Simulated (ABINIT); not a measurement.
# Quasiparticle gap of AlP (F-43m) in ABINIT

Wanted: ground state, empty states, screening and self-energy for AlP (F-43m).

Calculated with ABINIT 10.8.3; LDA and many-body steps on it, plane waves.

## Step 1: Set-up

Symmetry: F-43m, No. 216, cubic system. The conventional cell has a = 5.473 Å, b = 5.473 Å, c = 5.473 Å, α = 90.00°, β = 90.00°, γ = 90.00°. Nearest to Al lie 4 P at 2.37 Å. Nearest to P lie 4 Al at 2.37 Å. Farther neighbours are not listed.

The cell and positions are those that the Materials Project relaxed with its own functionals (PBE, PBE+U or r2SCAN), kept fixed.

## Step 2: Ground state

This step: ABINIT 10.8.3; DFT, LDA, plane waves, norm-conserving pseudopotentials.

The ground-state density comes first.

The input, run.abi:

```
acell 3*1.0 Angstrom
rprim 
  -0.000000000000 2.736483713000 2.736483713000
  2.736483713000 -0.000000000000 2.736483713000
  2.736483713000 2.736483713000 -0.000000000000
ntypat 2
znucl 13 15
natom 2
typat 1 2
xred 
  0.000000000000 0.000000000000 0.000000000000
  0.750000000000 0.750000000000 0.750000000000
pp_dirpath "pseudos"
pseudos "Al.upf, P.upf"
ecut 18
ngkpt 6 6 6
nshiftk 1
shiftk 0 0 0
kptopt 1
chksymbreak 0
nband 9
occopt 1
tolvrs 1e-10
nstep 60
prtwf 0
optforces 0
optstress 0
indata_prefix "in"
outdata_prefix "out"
tmpdata_prefix "tmp"
```

Started as:

```
OMP_NUM_THREADS=1 mpirun -n 4 abinit run.abi > log
```

Numbers of over 12 decimals in the logs are rounded to 6 here.

What it wrote:

```text
.Version 10.8.3 of ABINIT. v10.8.2 released Aug 2026.

 Symmetries : space group F-4 3 m (#216); Bravais cF (face-center cubic)
================================================================================
 Values of the parameters that define the memory need of the present run
     intxc =       0    ionmov =       0      iscf =       7    lmnmax =       6
     lnmax =       6     mgfft =      30  mpssoang =       3    mqgrid =    3001
     natom =       2  nloc_mem =       1    nspden =       1   nspinor =       1
    nsppol =       1      nsym =      24    n1xccc =    2501    ntypat =       2
    occopt =       1   xclevel =       1
-    mband =           9        mffmem =           1         mkmem =           4
       mpw =        1018          nfft =       27000          nkpt =          16
================================================================================
  Rough estimation (10% accuracy) of disk space for files :
================================================================================

--------------------------------------------------------------------------------
------------- Echo of variables that govern the present computation ------------
--------------------------------------------------------------------------------
 -outvars: echo values of preprocessed input variables --------
            acell      1.8897261259E+00  1.8897261259E+00  1.8897261259E+00 Bohr

      chksymbreak           0
             ecut      1.80000000E+01 Hartree
-          fftalg         312

              ixc       -1012
              kpt      0.00000000E+00  0.00000000E+00  0.00000000E+00
                       1.66666667E-01  0.00000000E+00  0.00000000E+00
                       3.33333333E-01  0.00000000E+00  0.00000000E+00
                       5.00000000E-01  0.00000000E+00  0.00000000E+00
                       1.66666667E-01  1.66666667E-01  0.00000000E+00
                       3.33333333E-01  1.66666667E-01  0.00000000E+00
                       5.00000000E-01  1.66666667E-01  0.00000000E+00
                      -3.33333333E-01  1.66666667E-01  0.00000000E+00
                      -1.66666667E-01  1.66666667E-01  0.00000000E+00
   [... 5 further rows ...]
                      -3.33333333E-01  3.33333333E-01  1.66666667E-01
                      -3.33333333E-01  5.00000000E-01  1.66666667E-01
         kptrlatt        6    0    0      0    6    0      0    0    6
          kptrlen      4.38791275E+01
P           mkmem           4
            natom           2
            nband           9
            ngfft          30      30      30
             nkpt          16
            nstep          60
             nsym          24
           ntypat           2
              occ      2.000000  2.000000  2.000000  2.000000  0.000000  0.000000
[...]
optforces           0
        optstress           0
            prtwf           0
            rprim     -0.0000000000E+00  2.7364837130E+00  2.7364837130E+00
[...]
spgroup         216

           tolvrs      1.00000000E-10

             xred      0.0000000000E+00  0.0000000000E+00  0.0000000000E+00
[...]
znucl       13.00000   15.00000

================================================================================

 chkinp: Checking input parameters for consistency.

================================================================================
== DATASET  1 ==================================================================
-   mpi_nproc: 4, omp_nthreads: 1 (-1 if OMP is not activated)

--- !DatasetInfo
iteration_state: {dtset: 1, }
dimensions: {natom: 2, nkpt: 16, mband: 9, nsppol: 1, nspinor: 1, nspden: 1, mpw: 1018, }
cutoff_energies: {ecut:  18.0, pawecutdg:  -1.0, }
electrons: {nelect:   8.00000000E+00, charge:   0.00000000E+00, occopt:   1.00000000E+00, tsmear:   1.00000000E-02, }

 Real(R)+Recip(G) space primitive vectors, cartesian coordinates (Bohr,Bohr^-1):
 R(1)=  0.0000000  5.1712048  5.1712048  G(1)= -0.0966893  0.0966893  0.0966893
 R(2)=  5.1712048  0.0000000  5.1712048  G(2)=  0.0966893 -0.0966893  0.0966893
 R(3)=  5.1712048  5.1712048  0.0000000  G(3)=  0.0966893  0.0966893 -0.0966893
 Unit cell volume ucvol=  2.7657008E+02 bohr^3
 Angles (23,13,12)=  6.00000000E+01  6.00000000E+01  6.00000000E+01 degrees

 getcut: wavevector=  0.0000  0.0000  0.0000  ngfft=  30  30  30
         ecut(hartree)=     18.000   => boxcut(ratio)=   2.15028

--- Pseudopotential description ------------------------------------------------
- Al Generated using ONCVPSP code by D. R. Hamann
- 13.00000   3.00000  180309                  znucl, zion, pspdat
12 -1012 2 -1 1854                            pspcod,pspxc,lmax,lloc,mmax
     nproj     2     2     2
  pspatm : epsatm=    0.57439143
         --- l  ekb(1:nproj) -->
[...]
pspatm: atomic psp has been read  and splines computed

- P Generated using ONCVPSP code by D. R. Hamann
- 15.00000   5.00000  180309                  znucl, zion, pspdat
12 -1012 2 -1 1298                            pspcod,pspxc,lmax,lloc,mmax
     nproj     2     2     2
  pspatm : epsatm=    7.03163270
         --- l  ekb(1:nproj) -->
[...]
2   -3.024864   -0.802189
 pspatm: atomic psp has been read  and splines computed

   6.08481930E+01                                ecore*ucvol(ha*bohr**3)
--------------------------------------------------------------------------------

_setup2: Arith. and geom. avg. npw (full set) are    1007.847    1007.817

================================================================================

--- !BeginCycle
iteration_state: {dtset: 1, }
solver: {iscf: 7, nstep: 60, nline: 4, wfoptalg: 0, }
tolerances: {tolvrs: 1.00E-10, }

     iter   Etot(hartree)      deltaE(h)  residm     vres2
 ETOT  1  -9.343761    -9.344E+00 2.859E-02 3.860E+01
 ETOT  2  -9.360909    -1.715E-02 9.911E-04 2.039E+00
 ETOT  3  -9.361593    -6.836E-04 3.335E-04 4.189E-02
 ETOT  4  -9.361600    -6.885E-06 1.103E-03 9.162E-04
 ETOT  5  -9.361600    -9.322E-08 9.697E-05 7.425E-06
 ETOT  6  -9.361600    -5.763E-10 3.860E-04 3.800E-07
 ETOT  7  -9.361600    -3.869E-11 1.529E-04 4.277E-09
 ETOT  8  -9.361600    -9.752E-13 1.984E-04 3.312E-11

 At SCF step    8       vres2   =  3.31E-11 < tolvrs=  1.00E-10 =>converged.

--- !ResultsGS
iteration_state: {dtset: 1, }
comment   : Summary of ground state results
lattice_vectors:
- [ -0.0000000,   5.1712048,   5.1712048, ]
- [  5.1712048,  -0.0000000,   5.1712048, ]
- [  5.1712048,   5.1712048,  -0.0000000, ]
lattice_lengths: [   7.31319,    7.31319,    7.31319, ]
lattice_angles: [ 60.000,  60.000,  60.000, ] # degrees, (23, 13, 12)
lattice_volume:   2.7657008E+02
convergence: {deltae: -9.752E-13, res2:  3.312E-11, residm:  1.984E-04, diffor:  0.000E+00, }
etotal    :  -9.36159986E+00
entropy   :   0.00000000E+00
fermie    :   1.48008836E-01
cartesian_stress_tensor: null
pressure_GPa: null
xred      :
- [  0.0000E+00,   0.0000E+00,   0.0000E+00, Al]
- [  7.5000E-01,   7.5000E-01,   7.5000E-01,  P]
cartesian_forces: null
force_length_stats: {min: null, max: null, mean: null, }

 Integrated electronic density in atomic spheres:
 ------------------------------------------------
 Atom  Sphere_radius  Integrated_density
    1        2.00000          0.94135514
    2        2.00000          2.87064761
================================================================================

 ----iterations are completed or convergence reached----

 Mean square residual over all n,k,spin=   22.743E-07; max=  19.841E-05
 reduced coordinates (array xred) for    2 atoms
       0.000000000000      0.000000000000      0.000000000000
       0.750000000000      0.750000000000      0.750000000000
 rms dE/dt=  0.0000E+00; max dE/dt=  0.0000E+00; dE/dt below (all hartree)
    1       0.000000000000      0.000000000000      0.000000000000
    2       0.000000000000      0.000000000000      0.000000000000

 cartesian coordinates (angstrom) at end:
    1      0.000000     0.000000     0.000000
    2      4.104726     4.104726     4.104726
 length scales=  1.889726125908  1.889726125908  1.889726125908 bohr
              =  1.000000000000  1.000000000000  1.000000000000 angstroms
 prteigrs : about to open file out_EIG
 Fermi (or HOMO) energy (hartree) =   0.14801   Average Vxc (hartree)=  -0.33906
 Eigenvalues (hartree) for nkpt=  16  k points:
 kpt#   1, nband=  9, wtk=  0.00463, kpt=  0.0000  0.0000  0.0000 (reduced coord)
  -0.27364    0.14801    0.14801    0.14801    0.25926    0.31210    0.31210    0.31210
   0.47124
 prteigrs : prtvol=0 or 1, do not print more k-points.

--- !EnergyTerms
iteration_state     : {dtset: 1, }
comment             : Components of total free energy in Hartree
kinetic             :  3.39034140928129E+00
hartree             :  9.22128625343265E-01
xc                  : -3.16702049060161E+00
Ewald energy        : -8.69929725170264E+00
psp_core            :  2.20010032409473E-01
local_psp           : -3.52719096566228E+00
non_local_psp       :  1.49942878581539E+00
total_energy        : -9.36159985511711E+00
total_energy_eV     : -2.54742109537911E+02
band_energy         : -1.23324736195207E-01

== END DATASET(S) ==============================================================
================================================================================

 -outvars: echo values of variables after computation  --------
           etotal     -9.3615998551E+00
            nband           9
             nkpt          16
          spgroup         216
 [... the other variables as echoed above ...]

 Calculation completed.
```

Run time: 3.3 s. Hardware: 4 MPI ranks of Arm Neoverse V1, shared host; peak memory 0.24 GiB.

Numbers from this step:

```yaml
total_energy: -254.7421 eV
gap: 1.463 eV
k_of_the_valence_top: 0, 0, 0
k_of_the_conduction_bottom: 0.5, 0.5, 0
least_direct_gap: 3.027 eV
```

The gap is indirect, with the least direct gap 1.56 eV higher.

(Continued in part 2 of 3.)

[Paths, hosts, dates, memory and timing lines, banners, echoed tables and standing remarks are left out of the program output.]

[Logs are printed without paths, hosts, clocks, repeated set-up lines and the standing remarks that a program may print on its own settings, such as how far it seeks lower states.]

[Runs of the session that timed out or met a known fault of the program may be left out.]

[Hosts, paths, dates, database ids (printed as entryN), source tags and the programs' standing remarks are cut or masked in the printed files.]

[G0W0 gaps are taken among the corrected bands and points alone; a level outside them can change the order at an edge.]

[Where the unnamed code stands beside ABINIT at settings called matched, ABINIT's density can come from a denser mesh and the files from another edition; pairs whose starting gaps differed by over 0.03 eV were left out, so agreement reads better than it is.]
